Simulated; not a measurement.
**Optical response of a layer of CaH2O2 (model structure)**

A sheet has no bulk dielectric constant, so the results for CaH2O2 (model structure) are given per area. The cell was made here by substitution or stacking, whether or not such a phase is known.

Program: an electronic-structure code. Level of theory: DFT, PBE, plane-wave PAW, default files, scalar-relativistic, independent-particle optical response without local fields. Results are calculated unless marked as measured.

## 1. Starting point

The cell holds 5 atoms: 1 Ca, 2 O and 2 H. Its edges and angles: a = 3.480 Å, b = 3.480 Å, c = 32.489 Å, α = 90.0°, β = 90.0°, γ = 59.8°. All Mg replaced by Ca in a single layer of MgH2O2. Vacuum lies along c. The height across the vacuum is the one that the program set for its solve, not the one typed.

## 2. Relaxation

Spectra hang on bond lengths, so the cell is first brought to its minimum.

This step: DFT, PBE, plane-wave PAW, default files, scalar-relativistic, relaxation.

File input.yaml:

```yaml
crystal:
  lattice:
    - [3.47987877, 0.0, 0.0]
    - [1.75146836, 3.00697768, 0.0]
    - [0.0, 0.0, 19.97103023]
  atoms:
    - { symbol: Ca, position: [0.32734111, 0.33081311, 0.5] }
    - { symbol: O, position: [0.0, 0.0, 0.55747836] }
    - { symbol: O, position: [0.65815421, 0.65815421, 0.44252164] }
    - { symbol: H, position: [0.91421383, 0.07616783, 0.60876819] }
    - { symbol: H, position: [0.58198638, 0.74394038, 0.39123181] }
  periodic: [true, true, false]
kpoints:
  mp_grid: { grid: [9, 9, 1] }
scf:
  occupations: { method: fermi_dirac, width: 0.05 }
hamiltonian:
  xc: pbe
  pseudopotentials: { kind: paw }
output:
  forces: true
  stress: true
relax:
  f_tol: 0.02
  max_steps: 50
  cell: {}
```

Started as:

```sh
$ dft run input.yaml --threads 4 --pin off --max-ram 8192MiB --backend cpu --events-out ev --progress --plain --runs-dir out
```

Numbers of over 12 decimals in the logs are rounded to 6 here.

The log of the run:

```text
Warning: crystal.periodic: the lattice vector that does not repeat stood 0.000° off the slab's normal, 19.971 Å along it as the deck builds it. The run solves the slab on a vector along the normal, 32.489 Å long, with every atom where it was (on the deck's vector they left 15.63 Å outside them, and the widest stretch free of ions among them is 1.15 Å). A fractional position that the run reports is one of the run's ce [...]
crystal.periodic: the lattice vector that does not repeat stood 0.000° off the slab's normal, 19.971 Å along it as the deck builds it. The run solves the slab on a vector along the normal, 32.489 Å long, with every atom where it was (on the deck's vector they left 15.63 Å outside them, and the widest stretch free of ions among them is 1.15 Å). A fractional position that the run reports is one of the run's cell, which [...]
Engine: dft, x86_64-unknown-linux-gnu
Pseudopotentials: kind: paw
Pseudopotential: Ca, paw, valence charge 10, recommended cutoff 420 eV (normal), Ca.paw
Pseudopotential: O, paw, valence charge 6, recommended cutoff 420 eV (normal), O.paw
Pseudopotential: H, paw, valence charge 1, recommended cutoff 420 eV (normal), H.paw
Functional definition: PBE
  parameter kappa = 0.804
  parameter beta = 0.066725
  exchange = pbe_x(kappa = kappa, mu = beta*pi^2/3)
  correlation = pbe_c(beta = beta)
Crystal: 5 atoms, lattice volume = 339.961 Å³
Basis set: ecut = 420 eV, 6619 PW (Γ), exchange–correlation on 48×48×450 points (8 copies of the dense FFT grid, shifted against one another)
Bands: 17, of which v1, the nominal top of the filled ones, is band 12 counted from 1 (11 counted from 0)
Symmetry: 2 space group operations
Space group: C2 (ITA 5), of the structure as read, at distance tolerance 7.0e-5 Å
k-points: 25 of 81 (time reversal used)
Non-local potential: Ca, projectors of the file, l = 0: 3, l = 1: 2, l = 2: 2
Non-local potential: O, projectors of the file, l = 0: 2, l = 1: 2, l = 2: 1
Non-local potential: H, projectors of the file, l = 0: 2, l = 1: 1
PAW form: soft (Blöchl's): semilocal exchange-correlation on the pseudo side does not see the compensation charge
PAW one-centre angular grid: Ca, 110 points (default); XC on 64 Gauss nodes
PAW one-centre angular grid: O, 110 points (default); XC on 64 Gauss nodes
PAW one-centre angular grid: H, 110 points (default); XC on 64 Gauss nodes
Initial density: superposition of atomic densities (neutral atoms: chi_scale 0, normalization atom), corrected by the library's trained network
Initial wavefunctions: pseudopotential atomic-orbital guess
Functional: x = pbe(κ = 0.804, μ = 0.219515), c = pbe(β = 0.066725)
SCF iter   1: F=—  HF=-2987.359255 eV  |F-HF|=—  |Δ(HF+E_count)|=         —  Δρ=9.01e-4  dr2=3.48e-3  ethr=1.77e-3  ⟨swp⟩=12.8  Hψ=3742  notcnv=0
preconditioner: auto → Resta (q_TF=auto, 1.754 Å⁻¹)  ε∞=1.4  [insulator: Δε(μ)=3.419 eV  Ē_g=15.377 eV  σ=0.050 eV  W_gap=1.00  n_scr=18 (ndim 8)  ℏωp=9.4 eV  f_vac=0.806  D(μ)=0.00/eV (n_scr^D=0)  ε∞_Penn≈1.4  vacuum switching on, ρ_ref=1.7e-2 e/Å³]
SCF iter   2: F=—  HF=-2987.361891 eV  |F-HF|=—  |Δ(HF+E_count)|=   2.64e-3  Δρ=4.90e-4  dr2=1.08e-3  ethr=1.45e-5  ⟨swp⟩=2.4  Hψ=990  notcnv=0  defer=20
SCF iter   3: F=—  HF=-2987.362228 eV  |F-HF|=—  |Δ(HF+E_count)|=   3.38e-4  Δρ=2.74e-4  dr2=2.61e-4  ethr=4.49e-6  ⟨swp⟩=3.0  Hψ=795  notcnv=0  defer=20
SCF iter   4: F=—  HF=-2987.362375 eV  |F-HF|=—  |Δ(HF+E_count)|=   1.46e-4  Δρ=1.04e-4  dr2=4.93e-5  ethr=1.09e-6  ⟨swp⟩=2.1  Hψ=616  notcnv=0  defer=20
SCF iter   5: F=—  HF=-2987.362379 eV  |F-HF|=—  |Δ(HF+E_count)|=   4.27e-6  Δρ=4.50e-5  dr2=6.39e-6  ethr=2.05e-7  ⟨swp⟩=2.0  Hψ=637  notcnv=0  defer=25
SCF iter   6: F=—  HF=-2987.362378 eV  |F-HF|=—  |Δ(HF+E_count)|=   1.25e-6  Δρ=7.84e-6  dr2=1.70e-7  ethr=2.66e-8  ⟨swp⟩=3.4  Hψ=809  notcnv=0  defer=25
SCF iter   7: F=-2987.362378 eV  HF=-2987.362378 eV  |F-HF|=2.30e-10  |Δ(HF+E_count)|=   1.36e-7  Δρ=1.01e-6  dr2=4.50e-9  ethr=4.17e-10  ⟨swp⟩=5.2  Hψ=1575  notcnv=0
SCF 1 converged in 7 iterations: F = -2987.362378 eV  dr2 = 4.50e-9
  greatest PAW one-centre occupation: 0.996 electrons in one spin orbital (limit 2), on the Ca atom at site 0 (counted from 0), in its partial waves of l = 0
relax step   1: F+E_penalty+E_count = -2987.36237809 eV  Δ(F+E_penalty+E_count) = +0.000e0 eV  max|allowed force component| = 3.643e0 eV/Å  Δτ_max = 0.0000 Å  P = +3.348 N/m  Ω = 339.961 Å³  fix = [c, alpha, beta]  reactions: c +0.000 N/m; alpha -0.000, beta -0.000 N/m/rad  (7 SCF iters, dr2 threshold 1.00e-7 eV, accepted)
Crystal: 5 atoms, lattice volume = 356.932 Å³
Basis set: ecut = 420 eV, 6899 PW (Γ), exchange–correlation on 48×48×450 points (8 copies of the dense FFT grid, shifted against one another)
Initial density: handed on by an earlier stage of this run
Initial wavefunctions: those handed on with the density
iter 1 solved again at ethr=3.03e-4 eV; its pass at ethr=3.10e-3 eV (dr2=7.28e-2 eV) is discarded
SCF iter   1: F=—  HF=-2987.787099 eV  |F-HF|=—  |Δ(HF+E_count)|=         —  Δρ=6.29e-3  dr2=7.54e-2  ethr=3.03e-4  ⟨swp⟩=2.1  Hψ=3122  notcnv=0
preconditioner: auto → none  [insulator: Δε(μ)=3.626 eV  Ē_g=15.400 eV  σ=0.050 eV  W_gap=1.00  n_scr=16 (ndim 8)  ℏωp=9.2 eV  f_vac=0.815  D(μ)=0.00/eV (n_scr^D=0)  ε∞_Penn≈1.4]
SCF iter   2: F=—  HF=-2987.771056 eV  |F-HF|=—  |Δ(HF+E_count)|=   1.60e-2  Δρ=2.81e-3  dr2=1.25e-2  ethr=3.03e-4  ⟨swp⟩=3.6  Hψ=915  notcnv=0  defer=3
SCF iter   3: F=—  HF=-2987.770809 eV  |F-HF|=—  |Δ(HF+E_count)|=   2.48e-4  Δρ=1.54e-3  dr2=4.26e-3  ethr=5.22e-5  ⟨swp⟩=2.7  Hψ=821  notcnv=0  defer=8
SCF iter   4: F=—  HF=-2987.770517 eV  |F-HF|=—  |Δ(HF+E_count)|=   2.92e-4  Δρ=4.33e-4  dr2=4.90e-4  ethr=1.78e-5  ⟨swp⟩=2.2  Hψ=635  notcnv=0  defer=8
SCF iter   5: F=—  HF=-2987.770454 eV  |F-HF|=—  |Δ(HF+E_count)|=   6.33e-5  Δρ=8.73e-5  dr2=1.02e-5  ethr=2.04e-6  ⟨swp⟩=2.8  Hψ=676  notcnv=0  defer=8
SCF iter   6: F=-2987.770463 eV  HF=-2987.770462 eV  |F-HF|=3.14e-7  |Δ(HF+E_count)|=   8.70e-6  Δρ=1.60e-5  dr2=3.64e-7  ethr=2.08e-9  ⟨swp⟩=4.3  Hψ=2078  notcnv=0
SCF 2 converged in 6 iterations: F = -2987.770463 eV  dr2 = 3.64e-7
  greatest PAW one-centre occupation: 0.995 electrons in one spin orbital (limit 2), on the Ca atom at site 0 (counted from 0), in its partial waves of l = 0
[...]
SCF iter   4: F=—  HF=-2987.803889 eV  |F-HF|=—  |Δ(HF+E_count)|=   5.48e-4  Δρ=1.19e-4  dr2=2.07e-5  ethr=1.62e-5  ⟨swp⟩=2.0  Hψ=656  notcnv=0  defer=5
SCF iter   5: F=—  HF=-2987.803873 eV  |F-HF|=—  |Δ(HF+E_count)|=   1.52e-5  Δρ=4.39e-5  dr2=2.90e-6  ethr=8.64e-8  ⟨swp⟩=2.4  Hψ=753  notcnv=0  defer=6
SCF iter   6: F=-2987.803875 eV  HF=-2987.803875 eV  |F-HF|=2.68e-8  |Δ(HF+E_count)|=   1.65e-6  Δρ=6.22e-6  dr2=5.78e-8  ethr=2.08e-9  ⟨swp⟩=5.2  Hψ=1657  notcnv=0
SCF 3 converged in 6 iterations: F = -2987.803875 eV  dr2 = 5.78e-8
relax step   3: F+E_penalty+E_count = -2987.80387514 eV  Δ(F+E_penalty+E_count) = -3.341e-2 eV  max|allowed force component| = 7.836e-1 eV/Å  Δτ_max = 0.0749 Å  P = -0.419 N/m  Ω = 369.600 Å³  energy of the carried Pulay correction = -1.668e-2 eV  fix = [c, alpha, beta]  reactions: c -0.000 N/m; alpha +0.000, beta +0.000 N/m/rad  (6 SCF iters, dr2 threshold 5.00e-7 eV, accepted)
[... from here on, the SCF cycles and remarks between the steps are left out ...]
relax step   4: F+E_penalty+E_count = -2987.82244747 eV  Δ(F+E_penalty+E_count) = -1.857e-2 eV  max|allowed force component| = 4.654e-1 eV/Å  Δτ_max = 0.0626 Å  P = -0.363 N/m  Ω = 370.047 Å³  energy of the carried Pulay correction = -1.692e-2 eV  fix = [c, alpha, beta]  reactions: c -0.000 N/m; alpha +0.000, beta +0.000 N/m/rad  (6 SCF iters, dr2 threshold 5.00e-7 eV, accepted)
relax step   5: F+E_penalty+E_count = -2987.60602382 eV  Δ(F+E_penalty+E_count) = +2.164e-1 eV  max|allowed force component| = 2.629e0 eV/Å  Δτ_max = 0.1937 Å  P = -0.476 N/m  Ω = 369.468 Å³  energy of the carried Pulay correction = -1.661e-2 eV  fix = [c, alpha, beta]  (7 SCF iters, dr2 threshold 5.00e-7 eV, rejected (line search))
relax step   6: F+E_penalty+E_count = -2987.83447022 eV  Δ(F+E_penalty+E_count) = -1.202e-2 eV  max|allowed force component| = 2.527e-2 eV/Å  Δτ_max = 0.0489 Å  P = -0.033 N/m  Ω = 366.664 Å³  energy of the carried Pulay correction = -1.509e-2 eV  fix = [c, alpha, beta]  reactions: c -0.000 N/m; alpha +0.000, beta +0.000 N/m/rad  (10 SCF iters, accepted)
relax step   7: F+E_penalty+E_count = -2987.83485754 eV  Δ(F+E_penalty+E_count) = -3.873e-4 eV  max|allowed force component| = 6.578e-4 eV/Å  Δτ_max = 0.0068 Å  P = -0.002 N/m  Ω = 366.182 Å³  energy of the carried Pulay correction = -1.483e-2 eV  fix = [c, alpha, beta]  reactions: c -0.000 N/m; alpha +0.000, beta +0.000 N/m/rad  (6 SCF iters, dr2 threshold 3.99e-8 eV, accepted)
relax step   8: F+E_penalty+E_count = -2987.85943205 eV  Δ(F+E_penalty+E_count) = -2.457e-2 eV  max|allowed force component| = 3.823e-3 eV/Å  Δτ_max = 0.0000 Å  P = +0.404 N/m  Ω = 366.182 Å³  fix = [c, alpha, beta]  reactions: c +0.000 N/m; alpha -0.000, beta -0.000 N/m/rad  stress off target by 4.17e-1 N/m on what of the cell is left free  SCF on the basis re-selected at this cell (its energy is not comparable with the rows above)  (7 SCF iters)
relax step   9: F+E_penalty+E_count = -2987.85887717 eV  Δ(F+E_penalty+E_count) = +5.549e-4 eV  max|allowed force component| = 4.655e-3 eV/Å  Δτ_max = 0.0054 Å  P = +0.061 N/m  Ω = 369.877 Å³  energy of the carried Pulay correction = -2.240e-3 eV  fix = [c, alpha, beta]  reactions: c +0.000 N/m; alpha -0.000, beta -0.000 N/m/rad  (6 SCF iters, dr2 threshold 2.11e-7 eV, accepted)
relax step  10: F+E_penalty+E_count = -2987.85833886 eV  Δ(F+E_penalty+E_count) = +5.383e-4 eV  max|allowed force component| = 1.522e-3 eV/Å  Δτ_max = 0.0027 Å  P = -0.009 N/m  Ω = 370.839 Å³  energy of the carried Pulay correction = -2.851e-3 eV  fix = [c, alpha, beta]  reactions: c -0.000 N/m; alpha +0.000, beta +0.000 N/m/rad  (6 SCF iters, dr2 threshold 5.50e-9 eV, accepted)
iter 1 solved again at ethr=1.04e-6 eV; its pass at ethr=3.10e-3 eV (dr2=2.49e-4 eV) is discarded
SCF iter   1: F=—  HF=-2987.860030 eV  |F-HF|=—  |Δ(HF+E_count)|=         —  Δρ=6.63e-5  dr2=1.24e-6  ethr=1.04e-6  ⟨swp⟩=4.4  Hψ=4856  notcnv=0
preconditioner: auto → none  [insulator: Δε(μ)=3.711 eV  Ē_g=15.491 eV  σ=0.050 eV  W_gap=1.00  n_scr=16 (ndim 8)  ℏωp=9.0 eV  f_vac=0.813  D(μ)=0.00/eV (n_scr^D=0)  ε∞_Penn≈1.3]
SCF iter   2: F=—  HF=-2987.860768 eV  |F-HF|=—  |Δ(HF+E_count)|=   7.37e-4  Δρ=3.26e-5  dr2=4.39e-7  ethr=5.18e-9  ⟨swp⟩=3.0  Hψ=836  notcnv=0
SCF iter   3: F=—  HF=-2987.861077 eV  |F-HF|=—  |Δ(HF+E_count)|=   3.09e-4  Δρ=1.49e-5  dr2=1.39e-7  ethr=1.83e-9  ⟨swp⟩=2.3  Hψ=650  notcnv=0
SCF iter   4: F=—  HF=-2987.861196 eV  |F-HF|=—  |Δ(HF+E_count)|=   1.19e-4  Δρ=1.40e-6  dr2=3.70e-9  ethr=5.81e-10  ⟨swp⟩=2.8  Hψ=782  notcnv=0  defer=1
SCF iter   5: F=—  HF=-2987.861198 eV  |F-HF|=—  |Δ(HF+E_count)|=   1.48e-6  Δρ=4.58e-7  dr2=1.86e-10  ethr=1.54e-11  ⟨swp⟩=3.0  Hψ=826  notcnv=0  defer=1
SCF iter   6: F=-2987.861198 eV  HF=-2987.861198 eV  |F-HF|=3.41e-8  |Δ(HF+E_count)|=   4.48e-7  Δρ=8.20e-8  dr2=1.25e-11  ethr=1.00e-12  ⟨swp⟩=9.4  Hψ=2542  notcnv=0
SCF 11 converged in 6 iterations: F = -2987.861198 eV  dr2 = 1.25e-11
relax step  11: F+E_penalty+E_count = -2987.86119826 eV  Δ(F+E_penalty+E_count) = -2.859e-3 eV  max|allowed force component| = 2.156e-3 eV/Å  Δτ_max = 0.0000 Å  P = +0.006 N/m  Ω = 370.839 Å³  fix = [c, alpha, beta]  reactions: c +0.000 N/m; alpha -0.000, beta -0.000 N/m/rad  stress off target by 8.82e-3 N/m on what of the cell is left free  SCF on the basis re-selected at this cell (its energy is not comparable with the rows above)  (6 SCF iters)
basis re-selected at this cell: Δ(F+E_penalty+E_count) = -2.859e-3 eV, ΔP = +0.015 N/m vs the last step (what re-selecting the basis moved, of the pressure what is left beyond the Pulay correction that the steps carried, after the strain that the cell walked since its last selection, with what the two solves' SCF thresholds leave and, on support functions, any second-order correction that the steps lacked; it is no m [...]
SCF converged after 6 iterations
Free energy (F): -2987.861198 eV
Harris-Foulkes:  -2987.861198 eV  (|F-HF|=3.41e-8)
Internal energy: -2987.861198 eV  (E = F + TS)
E sigma→0 (E₀):  -2987.861198 eV
Fermi energy:    -3.025549 eV
--- Per-component energies (eV) ---
  E_band       = -392.278704
  E_kinetic    = 658.307751
  E_local      = -32999.859535  (includes V_loc(G=0)·N_el)
  E_nonlocal   = 163.124834
  E_hartree    = 16154.006356
  E_xc         = -303.767263
  E_vxc        = -383.804279  (∫ρ·V_xc dr)
  E_paw        = -1176.253909  (= ΣΔE_a)
  E_vpaw       = -138.062534  (= ΣTr[D̂ρ^β])
  E_aug_tail   = 0.002351  (compensation charges beyond the density's cutoff)
  E_ewald      = 14516.578215
  E_smearing   = -0.000000  (= −TS)
  E_closure    = 0.000000  (closes the sum)
  Σ components = -2987.861198   (vs F -2987.861198, Δ=0.00e0)
--- Forces (eV/Å), atoms counted from 1 ---
  atom   1  Ca    -0.00000793     0.00001379     0.00000000
  atom   2  O     -0.00004005    -0.00004877     0.00126144
  atom   3  O      0.00006230     0.00001006    -0.00126144
  atom   4  H      0.00000380     0.00001875    -0.00215590
  atom   5  H     -0.00001811     0.00000615     0.00215590
  max |Σ_I F_I| component: 1.71e-8 eV/Å
--- 2D stress c σ (N/m, compression-positive) ---
        0.004279      -0.002612      -0.000000
       -0.002612       0.007321       0.000000
       -0.000000       0.000000       0.000000
  P = ½ c Tr σ = 0.0058 N/m
--- Relaxed structure (9 steps of the walk, 8 accepted, 2 SCFs on fresh bases) ---
  F+E_penalty+E_count = -2987.86119826 eV   max|allowed force component| = 2.156e-3 eV/Å   (the final SCF, on the basis selected at the relaxed cell)
  cell:  # Å, volume = 370.8390 Å³
    - [3.630619, -0.00664563, 0]
    - [1.821595, 3.140578, 0]
    - [0, 0, 32.488851]
  atoms:
    - { symbol: Ca, position: [0.296337, 0.361817, 0.307352] }
    - { symbol: O, position: [-0.036977, 0.028507, 0.342229] }
    - { symbol: O, position: [0.629648, 0.695131, 0.272475] }
    - { symbol: H, position: [0.963020, 0.028486, 0.371985] }
    - { symbol: H, position: [0.629668, 0.695134, 0.242719] }
```

It took 19 s on 4 threads of Intel Xeon 6975P-C (Granite Rapids), shared host; peak memory 0.69 GiB; 71 s of CPU time.

With the open boundary the program solves in a cell lengthened to 32.5 Å along the normal; volumes below are of that cell.

Relaxation path:

| step | energy less that of the first step (eV) | largest force component (eV/Å) | volume (Å³) |
| --- | --- | --- | --- |
| 1 | 0.0000 | 3.6431 | 339.96 |
| 2 | -0.4081 | 1.4729 | 356.93 |
| 3 | -0.4415 | 0.7836 | 369.60 |
| 4 | -0.4601 | 0.4654 | 370.05 |
| 5 | -0.2436 | 2.6289 | 369.47 |
| 6 | -0.4721 | 0.0253 | 366.66 |
| 7 | -0.4725 | 0.0007 | 366.18 |
| 8* | -0.4971 | 0.0038 | 366.18 |
| 9 | -0.4965 | 0.0047 | 369.88 |
| 10 | -0.4960 | 0.0015 | 370.84 |
| 11* | -0.4988 | 0.0022 | 370.84 |

Relaxation steps marked * repeat the geometry before them on a plane-wave basis chosen anew for their cell, so energy and pressure can jump there. Relaxation step 5 was tried and not accepted.

The run keeps the 2 symmetry operations that it works with, so distortions that break them were not tested.

| cell as run | before | after | change |
| --- | --- | --- | --- |
| a (Å) | 3.480 | 3.631 | +4.3 % |
| b (Å) | 3.480 | 3.631 | +4.3 % |
| γ (°) | 59.78 | 59.99 | +0.4 % |

The atoms that moved most (Å, along periodic axes as changes of fractional coordinates times the final cell, across vacuum about the mean position):

| atom | dx | dy | dz | length |
| --- | --- | --- | --- | --- |
| H4 | 0.090 | -0.150 | -0.072 | 0.190 |
| H5 | 0.084 | -0.154 | 0.072 | 0.190 |
| O3 | -0.036 | 0.116 | 0.015 | 0.123 |
| O2 | -0.082 | 0.090 | -0.015 | 0.123 |
| Ca1 | -0.056 | 0.098 | 0.000 | 0.113 |

The relaxed structure:

```cif
data_structure
_symmetry_space_group_name_H-M 'P 1'
_symmetry_Int_Tables_number 1
_cell_length_a 3.6306
_cell_length_b 3.6306
_cell_length_c 32.4889
_cell_angle_alpha 90.000
_cell_angle_beta 90.000
_cell_angle_gamma 59.990
_cell_volume 370.84
loop_
_atom_site_label
_atom_site_type_symbol
_atom_site_fract_x
_atom_site_fract_y
_atom_site_fract_z
_atom_site_occupancy
Ca1 Ca 0.29634 0.36182 0.30735 1
O2 O 0.96302 0.02851 0.34223 1
O3 O 0.62965 0.69513 0.27247 1
H4 H 0.96302 0.02849 0.37199 1
H5 H 0.62967 0.69513 0.24272 1
```

The relaxation ends with a largest force component of 0.0022 eV/Å.

[end of part 1 of 2]

[Logs are printed without paths, hosts, clocks, repeated set-up lines and the standing remarks that a program may print on its own settings, such as how far it seeks lower states.]

[Hosts, paths, dates, database ids (printed as entryN), source tags and the programs' standing remarks are cut or masked in the printed files.]
